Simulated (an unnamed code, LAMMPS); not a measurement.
**What do other settings change for liquid mixture of pyrrole and H2O at 300 K (175 atoms)?**

Density of this cell: 0.972 g/cm³. The cell holds 175 atoms: 64 C, 16 N, 90 H and 5 O. Cell: a = 12.573 Å, b = 12.573 Å, c = 12.573 Å, α = 90.0°, β = 90.0°, γ = 90.0°. 16 pyrrole, 5 H2O placed at random, at 0.972 g/cm³; overlaps pushed apart, then 10 ps at 450 K with MMFF94 bonds, angles, torsions, charges and radii (Halgren, J. Comput. Chem. 17, 490 (1996)) in harmonic and 12-6 forms; SPC/E water (Berendsen, Grigera and Straatsma, J. Phys. Chem. 91, 6269 (1987)). Snapshot after 20 ps at 300 K and fixed volume.

Geometry: as in the input.

Reference run: Kohn-Sham DFT, PBE+D3(BJ), PAW (set soft_2), plane waves (unnamed code), cutoff 420 eV, Γ point, fermi-dirac smearing of 0.025 eV.

| Property | Result |
| --- | --- |
| r.m.s. force component | 0.9657 eV/Å |
| pressure | 2.526 GPa |
| gap (highest filled to lowest empty level) | 3.516 eV |
| SCF cycles | 10 |
| time | 13 s on 8 threads of Intel Xeon Platinum 8488C (Sapphire Rapids), shared host |

**Question.** The same geometry is run again with each of these changes. How far do the results move, and how long does each run take?
- support functions high
- cutoff 250 eV
- k-mesh 2×2×2
- functional LDA (no dispersion)
- support functions low
- cutoff 300 eV
- JTH PAW set (1380 eV)
- functional r2SCAN+D3(BJ) (500 eV)

Differences are against the plane-wave reference (Kohn-Sham DFT, PBE+D3(BJ), PAW (set soft_2), plane waves), whose r.m.s. force component is 0.966 eV/Å. Energies are set beside the reference only for runs with its functional, potentials and electron count. The program adds a Pulay correction for the finite basis to its stress, so pressure follows the cutoff otherwise than in a code without one. Times are for 8 threads of Intel Xeon Platinum 8488C (Sapphire Rapids), shared host. The reference's time includes ELF and grids, which some other runs skip.

| run | Δ force, r.m.s. (meV/Å) | share of r.m.s. force (%) | Δ energy (meV/atom) | Δ pressure (GPa) | Δ gap (eV) | cycles | time | host memory (GiB) |
| --- | --- | --- | --- | --- | --- | --- | --- | --- |
| reference | - | - | - | - | - | 10 | 13 s | 2.7 |
| support functions high | 6.22 | 0.644 | -3.89 | -0.029 | -2.0e-4 | 18 | 4.6 min | 13 |
| cutoff 250 eV | 286 | 29.6 | 398 | 2.09 | -0.0704 | 10 | 7.7 s | 1.5 |
| k-mesh 2×2×2 | 1.06 | 0.110 | 0.0856 | 3.0e-4 | -0.004 | 10 | 1.9 min | 12 |
| functional LDA (no dispersion) | 359 | 37.2 | - | -1.77 | -0.188 | 10 | 11 s | 2.5 |
| support functions low | 6.48 | 0.671 | -3.84 | -0.0276 | 0.0023 | 11 | 77 s | 3.8 |
| cutoff 300 eV | 89.8 | 9.30 | 103 | 0.923 | -0.0184 | 10 | 8.5 s | 1.8 |
| JTH PAW set (1380 eV) | 14.3 | 1.48 | - | -0.0915 | 0.0021 | 12 | 2 min | 13 |
| functional r2SCAN+D3(BJ) (500 eV) | 143 | 14.8 | - | -1.75 | 0.447 | 10 | 29 s | 5.6 |

Among the changes of functional, dispersion, potentials or spin set against this reference, functional LDA (no dispersion) moves the forces most, by 359 meV/Å r.m.s. (37 %). Among numerical settings the force difference runs from 1.1 meV/Å (k-mesh 2×2×2) to 286 meV/Å (cutoff 250 eV). At 175 atoms the fastest of the runs at a preset level, support functions low, takes roughly 6.1 times the time of plane waves (whose run also made extra analyses, so the like-for-like ratio is larger), in 11 SCF cycles against 10. Differences between support functions and plane waves include what basis error the plane-wave run still has. 

[Hosts, paths, dates, database ids (printed as entryN), source tags and the programs' standing remarks are cut or masked in the printed files.]

[The MMFF94 radii named for the starting cell were scaled by 0.96; in molecules described by MMFF94, hydrogen bound to N, O or S took a small fixed 12-6 site in their place.]
